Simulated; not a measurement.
# V_Cs in CsGeCl3 (R3m), charge 0, part 2 of 2

One charge state (0) of a vacancy in CsGeCl3 (R3m), run in a cell of 40 host atoms with 1 Cs taken out.

Plane-wave PAW DFT, PBEsol; relaxation and single points of a defect supercell.

So far: Set-up; Geometry, PBEsol.

## Step 3: Single point on the relaxed structure

Level of this step: plane-wave PAW DFT, PBEsol; single point of a neutral defect supercell on the structure relaxed with PBEsol.

This run also reports how far each state near the gap is spread, and the spin density at the nuclei.

Input file q0_M1.point/input.yaml:

```yaml
crystal:
  checkpoint: "../q0_M1.relax.run"
  host: checkpoint
basis:
  ecutwfc: 420
  xc_grid: 2
hamiltonian:
  xc: pbesol
kpoints:
  mp_grid: { grid: [1, 1, 1], shift: [0.25, 0.25, 0.25] }
magnetization:
  spin_polarized: true
  initial_magnetization: 1
  spin_locking: { lock_magnetization: hard }
scf:
  occupations: { method: fixed }
  max_iter: 60
output:
  forces: true
  eigenvalues: true
  charged_corrections:
    epsilon: [5.05, 5.05, 4.92]
    static_epsilon: [20.45, 20.45, 16.14]
    defect_position: [0.499202, 0.499202, 0.499202]
  eigenstates: { localisation: true }
  populations: true
  efg: {}
checkpoint:
  read: "../q0_M1.relax.run"
  write: "../q0_M1.point.run"
  compress: false
  write_wavefunctions: false
  write_every: 100000
```

Started as:

```
$ dft run input.yaml --threads 4 --pin off --max-ram 6594MiB --backend cpu --events-out ev --progress --plain --runs-dir out
```

Numbers of over 12 decimals in the logs are rounded to 6 here.

Output:

```text
[...]
crystal.checkpoint: the structure is that of <dir>, a `relax` run, at its step 5: its result, under pbesol at a charge of 0 e; 39 atoms read, 0 with a starting moment; crystal.structure_sha256 for this input is
Cs: output.efg is read without spin–orbit coupling, which moves field gradients at and beside such atoms by some per cent and up to a factor of two; PAW files take it under magnetization.noncollinear and magnetization.spin_orbit
[...]
Crystal: 39 atoms, lattice volume = 1181.649 Å³
Basis set: ecut = 420 eV, 23073 PW (Γ), exchange–correlation on 144×144×144 points (8 copies of the dense FFT grid, shifted against one another)
Bands: 211, of which v1, the nominal top of the filled ones, is band 172 counted from 1 (171 counted from 0)
Symmetry: 1 space group operations
[...]
k-points: 1
[...]
Starting moments: Σ|m| = 1 μB on 39 of 39 sites; this step starts from the density that it was given
[...]
SCF iter   1: F=—  HF=-98638.327862 eV  |F-HF|=—  |Δ(HF+E_count)|=         —  Δρ=7.77e-7 (↑7.72e-7 ↓7.77e-7)  dr2=5.34e-8  dr2_m=7.73e-11  M=1.000 μB ∫|m|=1.056 μB  β_m=0.30  ethr=4.93e-11  ⟨swp⟩=3.0  Hψ=1050  notcnv=0
[...]
SCF iter   2: F=-98638.327862 eV  HF=-98638.327862 eV  |F-HF|=5.36e-9  |Δ(HF+E_count)|=   1.98e-9  Δρ=5.18e-7 (↑5.16e-7 ↓5.18e-7)  dr2=3.15e-8  dr2_m=1.01e-11  M=1.000 μB ∫|m|=1.056 μB  ethr=1.56e-11  ⟨swp⟩=3.0  Hψ=1116  notcnv=0
SCF 1 converged in 2 iterations: F = -98638.327862 eV  dr2 = 3.15e-8
[...]
SCF converged after 2 iterations
Magnetization: 1.0000 μB (172.0000 up, 171.0000 down)
Absolute magnetization: 1.0236 μB (∫|ρ↑−ρ↓|, with the PAW one-centre terms)
[...]
Per-site moments (μB) at R_I (Å): [(0.049403, 0.982544), (0.022893, 0.982710), (0.022871, 0.982752), [... 36 left out ...]
Free energy (F): -98638.327862 eV
[...]
Internal energy: -98638.327862 eV  (E = F + TS)
E sigma→0 (E₀):  -98638.327862 eV
Fermi energy:    3.481433 (↑ 3.481433, ↓ 3.041202) eV
[...]
--- Forces (eV/Å), atoms counted from 1 ---
  atom   1  Ge    -0.00048700    -0.00063951     0.00289947
  atom   2  Cl     0.00121329    -0.00162393    -0.00158267
  [... 1 atom left out ...]
  atom   4  Cl     0.00173144     0.00071399    -0.00023522
  [... 3 atoms left out ...]
  atom   8  Cl     0.00067273     0.00003830    -0.00226562
  atom   9  Cl     0.00078527     0.00105115    -0.00278658
  [... 2 atoms left out ...]
  atom  12  Cl    -0.00001014    -0.00105283    -0.00269202
  [... 1 atom left out ...]
  atom  14  Cl     0.00150525     0.00097691    -0.00172043
  [... 4 atoms left out ...]
  atom  19  Cl     0.00213033    -0.00019252    -0.00128602
  [... 2 atoms left out ...]
  atom  22  Cl    -0.00087674    -0.00059218    -0.00055917
  atom  23  Cl    -0.00102471    -0.00091406    -0.00218430
  [... 4 atoms left out ...]
  atom  28  Cl    -0.00201938     0.00247241     0.00215674
  [... 3 atoms left out ...]
  atom  32  Cl     0.00026034    -0.00274770     0.00300282
  [... 7 atoms left out ...]
  max |Σ_I F_I| component: 1.53e-5 eV/Å
--- PAW observables at the nuclei: V_zz in 10²¹ V/m², potentials from the cell's mean, atoms counted from 1 ---
  [... 6 lines on atoms farther from the defect left out ...]
  atom   4  Cl V_zz =   +16.196415   η = 0.0806   by run symmetry: allowed
            electrostatic potential = -1773.702405 V   contact ρ = 24019.740171 e/Å³   contact ρ_s (e/Å³): all electrons +0.119913, valence +0.130607
  [... 6 lines on atoms farther from the defect left out ...]
  atom   8  Cl V_zz =   +16.205092   η = 0.1250   by run symmetry: allowed
[...]
atom   9  Cl V_zz =   +16.238282   η = 0.1240   by run symmetry: allowed
[...]
atom  12  Cl V_zz =   +16.209161   η = 0.1250   by run symmetry: allowed
[...]
atom  14  Cl V_zz =   +16.220988   η = 0.1250   by run symmetry: allowed
[...]
atom  19  Cl V_zz =   +16.253018   η = 0.1181   by run symmetry: allowed
[...]
atom  22  Cl V_zz =   +16.240922   η = 0.1238   by run symmetry: allowed
[...]
atom  23  Cl V_zz =   +16.242989   η = 0.1235   by run symmetry: allowed
[...]
atom  28  Cl V_zz =   +16.271300   η = 0.1176   by run symmetry: allowed
[...]
atom  32  Cl V_zz =   +16.275156   η = 0.1175   by run symmetry: allowed
[...]
--- Band table (eV) ---
[...]
--- Löwdin populations: 39 sites ---
  site symbol       q [e]    m [muB]
     0     Ge     13.5089     0.0945
     1     Cl      7.3229     0.0264
  [... 1 atom left out ...]
     3     Cl      7.3227     0.0266
  [... 3 atoms left out ...]
     7     Cl      7.3231     0.0193
     8     Cl      7.3225     0.0194
  [... 2 atoms left out ...]
    11     Cl      7.3231     0.0193
  [... 1 atom left out ...]
    13     Cl      7.3228     0.0194
  [... 4 atoms left out ...]
    18     Cl      7.3245     0.0134
  [... 2 atoms left out ...]
    21     Cl      7.3222     0.0196
    22     Cl      7.3225     0.0196
  [... 4 atoms left out ...]
    27     Cl      7.3240     0.0136
  [... 3 atoms left out ...]
    31     Cl      7.3240     0.0136
  [... 7 atoms left out ...]
  spilling = 0.003700 (of n_electrons = 343.000000)
```

Run time: 22 s. Hardware: 4 threads of Arm Neoverse V2, shared host; peak memory 2.5 GiB.

From eigenstates.tsv, first k-point; energies on the run's zero. The participation number counts the atoms that a state is spread over, of 39; bands count from 0.

```
spin  band  energy (eV)  occupation  participation  largest share on  share
down   165        2.363        1.00           25.5              Ge16   0.08
down   166        2.363        1.00           25.5              Ge31   0.06
down   167        2.406        1.00           22.2              Ge36   0.11
down   168        3.014        1.00           19.9              Ge21   0.11
down   169        3.015        1.00           20.0              Ge11   0.10
down   170        3.041        1.00           17.0              Ge36   0.13
down   171        3.560        0.00           24.9               Ge1   0.08
down   172        6.449        0.00           20.5              Ge36   0.09
down   173        6.449        0.00           20.5              Ge36   0.09
down   174        6.724        0.00           23.6               Ge1   0.09
down   175        6.801        0.00           14.8              Ge16   0.10
  up   166        2.310        1.00           25.6              Ge26   0.07
  up   167        2.353        1.00           22.7              Ge36   0.10
  up   168        2.951        1.00           19.4              Ge21   0.11
  up   169        2.952        1.00           19.5              Ge11   0.10
  up   170        2.979        1.00           17.0              Ge36   0.13
  up   171        3.481        1.00           25.2               Ge1   0.07
  up   172        6.410        0.00           20.5              Ge36   0.09
  up   173        6.410        0.00           20.5              Ge36   0.09
  up   174        6.660        0.00           23.0               Ge1   0.10
  up   175        6.762        0.00           14.7              Ge16   0.10
  up   176        6.783        0.00           15.6              Ge36   0.13
```

Under PBEsol at one point at (¼, ¼, ¼), the highest filled state is spin up, spread over 25 of 39 atoms, and the lowest empty one, 0.08 eV above it, is spin down, spread over 25 of 39 atoms.

Valence electrons by atom (Löwdin), nearest atoms first, with the excess over far atoms of the same element, which can also hold differences between inequivalent host sites (the log counts sites from 0):

```
atom  distance from the centre (Å)  electrons  excess
Cl14                          3.81      7.323  -0.028
Cl22                          3.81      7.322  -0.028
 Cl9                          3.81      7.322  -0.028
Cl23                          3.81      7.322  -0.028
Cl12                          3.81      7.323  -0.027
 Cl8                          3.82      7.323  -0.027
Cl32                          3.84      7.324  -0.026
Cl28                          3.84      7.324  -0.026
```

The largest moments in the atoms' spheres: Ge1 0.05, Ge21 0.04, Ge6 0.04, Ge11 0.04, Ge31 0.03, Ge26 0.03 μB.

Isotropic hyperfine couplings from the contact spin densities (Fermi contact term with core polarisation, no dipolar part), the largest:

```
atom  isotope  distance from the centre (Å)  contact spin density (e/Å³)  A (MHz)
 Ge1     73Ge                          4.42                         6.24   -144.7
Ge21     73Ge                          4.49                         5.37   -124.5
Ge11     73Ge                          4.49                         5.32   -123.3
 Ge6     73Ge                          4.49                         5.32   -123.3
Ge31     73Ge                          4.60                         4.38   -101.4
Ge26     73Ge                          4.60                         4.38   -101.4
Ge16     73Ge                          4.60                         4.33   -100.3
Ge36     73Ge                          4.74                         3.41    -78.9
Cl24     35Cl                          6.38                        0.163     10.6
Cl13     35Cl                          6.38                        0.163     10.6
```

From the caveats of place-levels on the PBEsol run of this state at one point at (¼, ¼, ¼), each cut to its opening words:

- charge 0 (1 μB): a band-filling correction moves a carrier to the host's band edge, which changes its energy by -0.850 eV
- charge 0 (1 μB): flagged: stability check not made

## Step 4: Outcome

```yaml
charge: 0
total_moment: 1.00 μB, locked in the input
energy_gained_in_the_first_finished_relaxation_of_this_state_as_set_up: 0.25 eV, from the randomly displaced start
largest_displacement_from_the_ideal_sites: 0.11 Å
atoms_nearest_to_the_centre: Cl 3.81, Cl 3.81, Cl 3.81, Cl 3.81, Cl 3.81, Cl 3.82, Cl 3.84, Cl 3.84, Cl 3.85, Cl 3.85, Cl 3.85, Cl 3.85 Å
highest_filled_state_at_the_first_k_point: spin up, spread over 25 of 39 atoms
lowest_empty_state_at_the_first_k_point: 0.08 eV above it, spin down, spread over 25 of 39 atoms
largest_moment_in_an_atom_s_sphere: 0.05 μB on Ge1
```

What this shows: At charge 0 the cell relaxes by 0.25 eV from its start (a figure that depends in part on that start) in its first finished relaxation; after the last one (PBEsol) atoms stand up to 0.11 Å from the ideal sites; at the first k-point the highest filled state is spread over 25 of 39 atoms and the lowest empty one lies 0.08 eV above it. place-levels (PBEsol) holds charge 0 at 1 μB, and puts (+1/0) at 0.00 eV (with band filling) (no change of the lowest state) and (0/−1) at -0.02 eV (with band filling) (no change of the lowest state) above the valence top, with a gap of 1.20 eV. The energy fell by 0.254 eV from the randomly displaced start; against the sites as typed, Cl19 ends farthest off, by 0.11 Å, once the mean shift is taken out. Under PBEsol at one point at (¼, ¼, ¼), the place-levels run that reads this state adds a band-filling term of -0.85 eV, which it does where it finds carriers beyond a band edge of the host. Under PBEsol the spin or a carrier reads as spread out; as far as it is, those hyperfine couplings shrink as the cell grows and aren't those of a centre alone. Limits: one k-point off the zone centre stands for the whole zone; PBEsol makes the gap too small and tends to spread out bound carriers; spin–orbit coupling, which can matter with heavy atoms, is left out.

[Logs are printed without paths, hosts, clocks, repeated set-up lines and the standing remarks that a program may print on its own settings, such as how far it seeks lower states.]

[Hosts, paths, dates, database ids (printed as entryN), source tags and the programs' standing remarks are cut or masked in the printed files.]

[A defect's name tells the site on which it was built; relaxed atoms can leave that site.]

[For some hosts the program warned that the k-mesh of the response run may be too coarse for force constants and the static dielectric constant; such warnings are not shown here.]
